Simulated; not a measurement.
## WO3 (P4/ncc): band gap by G0W0 on PBEsol

Wanted: the gap of WO3 (P4/ncc) with a many-body correction, and the time that it takes.

Program: an electronic-structure code. Level of theory: PBEsol, then G0W0 on it, plane waves, PAW. Results are calculated unless marked as measured.

**1. Set-up**

It takes space group P4/ncc (No. 130, tetragonal). Conventional cell: a = 5.288 Å, b = 5.288 Å, c = 7.863 Å, α = 90.00°, β = 90.00°, γ = 90.00°. W has 6 O at 1.76 to 2.18 Å nearest. O has 2 W at 1.90 Å nearest. Nearest to O lie 2 W at 1.76 to 2.18 Å. Farther neighbours and most contacts between anions are not listed.

Geometry: measured cell, ions relaxed with PBEsol. The runs that relaxed it are not among those shown. Spin-orbit coupling is left out unless a step names it. The default PAW set here is soft_2. Its files were made with PBE.

**2. The PBEsol band structure**

Levels along a band path and on the mesh show where this functional puts the band edges.

This step: DFT, PBEsol, plane waves, PAW.

The input, input.yaml:

```yaml
crystal:
  lattice:
    - [5.2885, 0.0, 0.0]
    - [0.0, 5.2885, 0.0]
    - [0.0, 0.0, 7.8626]
  atoms:
    - { symbol: W, position: [0.5, 0.0, 0.282010895] }
    - { symbol: W, position: [0.0, 0.5, 0.217989105] }
    - { symbol: W, position: [0.0, 0.5, 0.717989105] }
    - { symbol: W, position: [0.5, 0.0, 0.782010895] }
    - { symbol: O, position: [0.2211397811, 0.7788602189, 0.25] }
    - { symbol: O, position: [0.7211397811, 0.7211397811, 0.25] }
    - { symbol: O, position: [0.7788602189, 0.2211397811, 0.25] }
    - { symbol: O, position: [0.2788602189, 0.2788602189, 0.25] }
    - { symbol: O, position: [0.2788602189, 0.7211397811, 0.75] }
    - { symbol: O, position: [0.7788602189, 0.7788602189, 0.75] }
    - { symbol: O, position: [0.7211397811, 0.2788602189, 0.75] }
    - { symbol: O, position: [0.2211397811, 0.2211397811, 0.75] }
    - { symbol: O, position: [0.5, 0.0, 0.0052932372] }
    - { symbol: O, position: [0.0, 0.5, 0.4947067628] }
    - { symbol: O, position: [0.0, 0.5, 0.9947067628] }
    - { symbol: O, position: [0.5, 0.0, 0.5052932372] }
kpoints:
  mp_grid: { grid: [4, 4, 4] }
  band_path:
    path:
      - [[0.0, 0.0, 0.0], [0.0, 0.5, 0.0], [0.5, 0.5, 0.0], [0.0, 0.0, 0.0], [0.0, 0.0, 0.5], [0.0, 0.5, 0.5], [0.5, 0.5, 0.5], [0.0, 0.0, 0.5]]
      - [[0.0, 0.5, 0.0], [0.0, 0.5, 0.5]]
      - [[0.5, 0.5, 0.0], [0.5, 0.5, 0.5]]
    npoints: 10
hamiltonian:
  xc: pbesol
scf:
  occupations: { method: fermi_dirac, width: 0.02 }
  n_extra_bands: 9
output:
  eigenvalues: true
  write_density: true
  write_potential: true
  elf: true
  volumetric_format: npy
```

The run is started by

```console
$ dft run input.yaml --threads 3 --pin off --max-ram 92160MiB --backend cuda --events-out ev --progress --plain --runs-dir out --devices 1 --max-vram 13GiB  # rebuilt from the run's record
```

Numbers of over 12 decimals in the logs are rounded to 6 here.

Output:

```text
scf.n_extra_bands = 9 over 64 filled bands (N_el = 128.0): the run solves 73 bands
GPUs: using 1 of 1 available (devices: 1).
Engine: dft, x86_64-unknown-linux-gnu
Pseudopotentials: kind: paw
Pseudopotential: W, paw, valence charge 14, recommended cutoff 420 eV (normal), W.paw
Pseudopotential: O, paw, valence charge 6, recommended cutoff 420 eV (normal), O.paw
Functional definition: PBEsol
  exchange = pbesol_x
  correlation = pbesol_c
device memory: the entry about to start is reckoned to put 5.3 GiB on a device that reports 30.1 GiB free (of which the cap on the GPU budget leaves the run 13.0 GiB)
GPU FFT provider: cuFFT
GPU libraries: cuBLAS 13.8.2, cuFFT 12.4.0, cuSOLVER 12.3.4
Crystal: 16 atoms, lattice volume = 219.903 Å³
Basis set: ecut = 420 eV, 4291 PW (Γ)
Bands: 73, of which v1, the nominal top of the filled ones, is band 64 counted from 1 (63 counted from 0)
Symmetry: 16 space group operations
Space group: P4/ncc (ITA 130), of the structure as read, at distance tolerance 6.0e-5 Å
k-points: 18 of 64
Non-local potential: W, projectors of the file, l = 0: 3, l = 1: 2, l = 2: 2, l = 3: 1
Non-local potential: O, projectors of the file, l = 0: 2, l = 1: 2, l = 2: 1
PAW form: soft (Blöchl's): semilocal exchange-correlation on the pseudo side does not see the compensation charge
PAW frozen core: W, regenerated for the run's functional, and the local potential with it (the file was generated under x = pbe(κ = 0.804, μ = 0.219515), c = pbe(β = 0.066725))
PAW frozen core: O, regenerated for the run's functional, and the local potential with it (the file was generated under x = pbe(κ = 0.804, μ = 0.219515), c = pbe(β = 0.066725))
PAW one-centre angular grid: W, 590 points (default); XC on 64 Gauss nodes
PAW one-centre angular grid: O, 110 points (default); XC on 64 Gauss nodes
Initial density: superposition of atomic densities (neutral atoms: chi_scale 0, normalization atom), corrected by the library's trained network
Initial wavefunctions: pseudopotential atomic-orbital guess
GPU buffer pool allocated for 69984 grid points (all kernels)
GPU transforms: local potential and band sums: pruned to the plane-wave sphere, on 36×36×54
Functional: x = pbesol(κ = 0.804, μ = 0.123457), c = pbesol(β = 0.046)
SCF iter   1: F=—  HF=-47760.995560 eV  |F-HF|=—  |Δ(HF+E_count)|=         —  Δρ=1.73e-2  dr2=5.78e-1  ethr=1.77e-3  ⟨swp⟩=5.8  Hψ=5029  notcnv=0
preconditioner: auto → Resta (q_TF=auto, 2.493 Å⁻¹)  ε∞=6.9  [insulator: Δε(μ)=0.587 eV  Ē_g=10.075 eV  σ=0.020 eV  W_gap=1.00  n_scr=50 (ndim 8)  ℏωp=24.5 eV  f_vac=0.187  D(μ)=0.00/eV (n_scr^D=0)  ε∞_Penn≈6.9]
SCF iter   2: F=—  HF=-47760.882751 eV  |F-HF|=—  |Δ(HF+E_count)|=   1.13e-1  Δρ=5.42e-3  dr2=5.86e-2  ethr=4.51e-4  ⟨swp⟩=2.0  Hψ=2383  notcnv=0  defer=49
SCF iter   3: F=—  HF=-47760.872466 eV  |F-HF|=—  |Δ(HF+E_count)|=   1.03e-2  Δρ=1.56e-3  dr2=3.17e-3  ethr=4.58e-5  ⟨swp⟩=2.0  Hψ=2026  notcnv=0  defer=49
SCF iter   4: F=—  HF=-47760.873004 eV  |F-HF|=—  |Δ(HF+E_count)|=   5.38e-4  Δρ=6.98e-4  dr2=9.62e-4  ethr=2.47e-6  ⟨swp⟩=2.0  Hψ=2530  notcnv=0  defer=49
SCF iter   5: F=—  HF=-47760.873048 eV  |F-HF|=—  |Δ(HF+E_count)|=   4.39e-5  Δρ=1.68e-4  dr2=4.37e-5  ethr=7.51e-7  ⟨swp⟩=2.0  Hψ=1999  notcnv=0  defer=49
SCF iter   6: F=—  HF=-47760.873227 eV  |F-HF|=—  |Δ(HF+E_count)|=   1.79e-4  Δρ=4.44e-5  dr2=7.41e-6  ethr=3.41e-8  ⟨swp⟩=2.0  Hψ=2364  notcnv=0  defer=49
SCF iter   7: F=—  HF=-47760.873227 eV  |F-HF|=—  |Δ(HF+E_count)|=   8.02e-8  Δρ=1.60e-5  dr2=1.09e-6  ethr=5.79e-9  ⟨swp⟩=2.1  Hψ=1642  notcnv=0  defer=49
SCF iter   8: F=-47760.873228 eV  HF=-47760.873228 eV  |F-HF|=1.06e-7  |Δ(HF+E_count)|=   9.85e-7  Δρ=3.59e-6  dr2=5.17e-8  ethr=7.81e-11  ⟨swp⟩=7.1  Hψ=4131  notcnv=0
SCF 1 converged in 8 iterations: F = -47760.873228 eV  dr2 = 5.17e-8
  greatest PAW one-centre occupation: 1.000 electrons in one spin orbital (limit 2), on the W atom at site 3 (counted from 0), in its partial waves of l = 0
device memory: the entry about to start is reckoned to put 4.5 GiB on a device that reports 29.2 GiB free (of which the cap on the GPU budget leaves the run 13.0 GiB)
NSCF: frozen V_eff on 93 k-points
SCF converged after 8 iterations
Free energy (F): -47760.873228 eV
Harris-Foulkes:  -47760.873228 eV  (|F-HF|=1.06e-7)
Internal energy: -47760.873228 eV  (E = F + TS)
E sigma→0 (E₀):  -47760.873228 eV
Fermi energy:    6.354159 eV
--- Per-component energies (eV) ---
  E_band       = -1402.575238
  E_kinetic    = 3873.429487
  E_local      = -10776.593359  (includes V_loc(G=0)·N_el)
  E_nonlocal   = 580.660858
  E_hartree    = 3953.070125
  E_xc         = -1919.924776
  E_vxc        = -2055.454752  (∫ρ·V_xc dr)
  E_paw        = -35568.161441  (= ΣΔE_a)
  E_vpaw       = -930.794680  (= ΣTr[D̂ρ^β])
  E_aug_tail   = 0.029373  (compensation charges beyond the density's cutoff)
  E_ewald      = -7904.694119
  E_core_change = 1.310624  (= ΣΔE_core)
  E_smearing   = -0.000000  (= −TS)
  E_closure    = 0.000000  (closes the sum)
  Σ components = -47760.873228   (vs F -47760.873228, Δ=0.00e0)
--- Band table (eV; the first three rows and the last of 18) ---
  k-point 0: bands = [... 60 lower, 5.8094, 5.8094, 5.9345, 5.9347, 6.7690, 6.7773, 7.6439, 7.6439, ... 5 higher]
  k-point 1: bands = [... 60 lower, 5.6608, 5.6608, 5.9350, 5.9360, 6.7703, 6.7762, 8.0248, 8.0248, ... 5 higher]
  k-point 2: bands = [... 60 lower, 5.2160, 5.2160, 5.9353, 5.9353, 6.7733, 6.7733, 8.8624, 8.8624, ... 5 higher]
  k-point 17: bands = [... 60 lower, 5.1926, 5.1926, 5.1926, 5.1926, 8.9385, 8.9385, 8.9385, 8.9385, ... 5 higher]
```

Run time: 11 s. Hardware: 1 × NVIDIA H100 80GB HBM3 (shared by 6 runs) with 3 threads of AMD EPYC 7R13 (Zen 3), shared host; peak memory 1 GiB.

This step gave:

```yaml
filled_bands: 64
gap: 0.8329 eV
valence_top_at: k = (0.000, 0.000, 0.300)
conduction_bottom_at: Γ
least_direct_gap: 0.8340 eV
```

Over mesh and path the gap is 0.833 eV, from k = (0.000, 0.000, 0.300) to k = Γ. The least direct gap found is 0.834 eV, at k = (0.000, 0.000, 0.100).

The electronic bands at the labelled points (eV, zero at the top of the highest nominally filled band):

| point | band 61 | band 62 | band 63 | band 64 | band 65 | band 66 | band 67 | band 68 |
| --- | --- | --- | --- | --- | --- | --- | --- | --- |
| Γ | -0.13 | -0.13 | 0.00 | 0.00 | 0.83 | 0.84 | 1.71 | 1.71 |
| halfway | -0.26 | -0.19 | -0.18 | -0.18 | 1.96 | 2.00 | 2.22 | 2.39 |
| X | -0.60 | -0.60 | -0.42 | -0.42 | 3.29 | 3.29 | 3.40 | 3.40 |
| halfway | -1.10 | -1.10 | -0.21 | -0.21 | 2.31 | 2.31 | 3.88 | 3.88 |
| M | -1.19 | -1.19 | -0.12 | -0.12 | 1.79 | 1.79 | 4.08 | 4.08 |
| halfway | -0.53 | -0.53 | -0.50 | -0.11 | 1.75 | 2.77 | 2.79 | 3.37 |
| Γ | -0.13 | -0.13 | 0.00 | 0.00 | 0.83 | 0.84 | 1.71 | 1.71 |
| halfway | -0.28 | -0.28 | 0.00 | 0.00 | 0.83 | 0.84 | 2.09 | 2.09 |
| Z | -0.72 | -0.72 | 0.00 | 0.00 | 0.84 | 0.84 | 2.93 | 2.93 |
| halfway | -0.71 | -0.71 | -0.19 | -0.19 | 1.99 | 1.99 | 3.17 | 3.17 |
| R | -0.58 | -0.58 | -0.58 | -0.58 | 3.51 | 3.51 | 3.51 | 3.51 |
| halfway | -0.77 | -0.77 | -0.75 | -0.75 | 3.26 | 3.26 | 3.27 | 3.27 |
| A | -0.74 | -0.74 | -0.74 | -0.74 | 3.00 | 3.00 | 3.00 | 3.00 |
| halfway | -0.79 | -0.79 | -0.50 | -0.50 | 2.77 | 2.77 | 2.98 | 2.98 |
| Z | -0.72 | -0.72 | 0.00 | 0.00 | 0.84 | 0.84 | 2.93 | 2.93 |
| jump to X | -0.60 | -0.60 | -0.42 | -0.42 | 3.29 | 3.29 | 3.40 | 3.40 |
| halfway | -0.60 | -0.60 | -0.48 | -0.48 | 3.40 | 3.40 | 3.47 | 3.47 |
| R | -0.58 | -0.58 | -0.58 | -0.58 | 3.51 | 3.51 | 3.51 | 3.51 |
| jump to M | -1.19 | -1.19 | -0.12 | -0.12 | 1.79 | 1.79 | 4.08 | 4.08 |
| halfway | -1.22 | -1.22 | -0.29 | -0.29 | 2.17 | 2.17 | 3.77 | 3.77 |
| A | -0.74 | -0.74 | -0.74 | -0.74 | 3.00 | 3.00 | 3.00 | 3.00 |

ELF in the ac plane at fractional y = 0.000, with atoms of W and O within 0.2 Å of it. It is the smooth field of the valence electrons, not physical close to the nuclei.

Ten even steps from '_' (0.00) to '@' (0.81), each cell a mean:
```
______..==%%@@##%%@@##::______
________::++**####**--..______
________..::==++++--..________
____......==%%**####::....____
____......++##..--%%::......__
____..::..==%%**####::......__
____........++####--......____
__________..::--::..__________
__________--##%%%%++::________
________::%%@@@@@@@@++..______
______..++@@@@++**@@##::______
______..==%%@@##%%@@##::______
________::++**####**--..______
________..::==++++--..________
____......==%%**####::....____
____......++##..--%%::......__
____..::..==%%**####::......__
____........++####--......____
__________..::--::..__________
__________--##%%%%++::________
________::%%@@@@@@@@++..______
______..++@@@@++**@@##::______
```
Columns run along a (5.3 Å), rows up along c (7.9 Å). Atoms in or near the plane, at fractional coordinates: W at (0.50, 0.28), W at (0.50, 0.78), O at (0.50, 0.01), O at (0.50, 0.51).

Valence density in the ac plane at fractional y = 0.000, with atoms of W and O within 0.2 Å of it. It is the smooth field of the valence electrons, not physical close to the nuclei.

Ten even steps from '_' (0.0 e/Å³) to '@' (6.9 e/Å³), each cell a mean:
```
____________--##**::__________
____________..::::..__________
____________::----..__________
__________..++****--__________
__________::****##++..________
__________..++####--__________
____________::----..__________
______________________________
______________....____________
____________::++==..__________
__________..++@@%%::__________
____________--##**::__________
____________..::::..__________
____________::----..__________
__________..++****--__________
__________::****##++..________
__________..++####--__________
____________::----..__________
______________________________
______________....____________
____________::++==..__________
__________..++@@%%::__________
```
Columns run along a (5.3 Å), rows up along c (7.9 Å). Atoms in or near the plane, at fractional coordinates: W at (0.50, 0.28), W at (0.50, 0.78), O at (0.50, 0.01), O at (0.50, 0.51).

(Continued in part 2 of 3.)

[Paths, hosts, dates, memory and timing lines, banners, echoed tables and standing remarks are left out of the program output.]

[Logs are printed without paths, hosts, clocks, repeated set-up lines and the standing remarks that a program may print on its own settings, such as how far it seeks lower states.]

[Runs of the session that timed out or met a known fault of the program may be left out.]

[Cells called generated may have been cut or substituted from an entry of the Crystallography Open Database or the Materials Project.]

[Hosts, paths, dates, database ids (printed as entryN), source tags and the programs' standing remarks are cut or masked in the printed files.]

[Where an RPA ε∞ is given, it is that of the G0W0 mesh and is not shown converged in it. Names of k-points follow the symmetry that the program found, which can be lower than the space group named. Band edges on a path are those of the sampled points; other points can move an edge, and change direct to indirect where valleys lie close.]

[Hybrid gaps are those of their k-mesh and are not shown converged in it.]
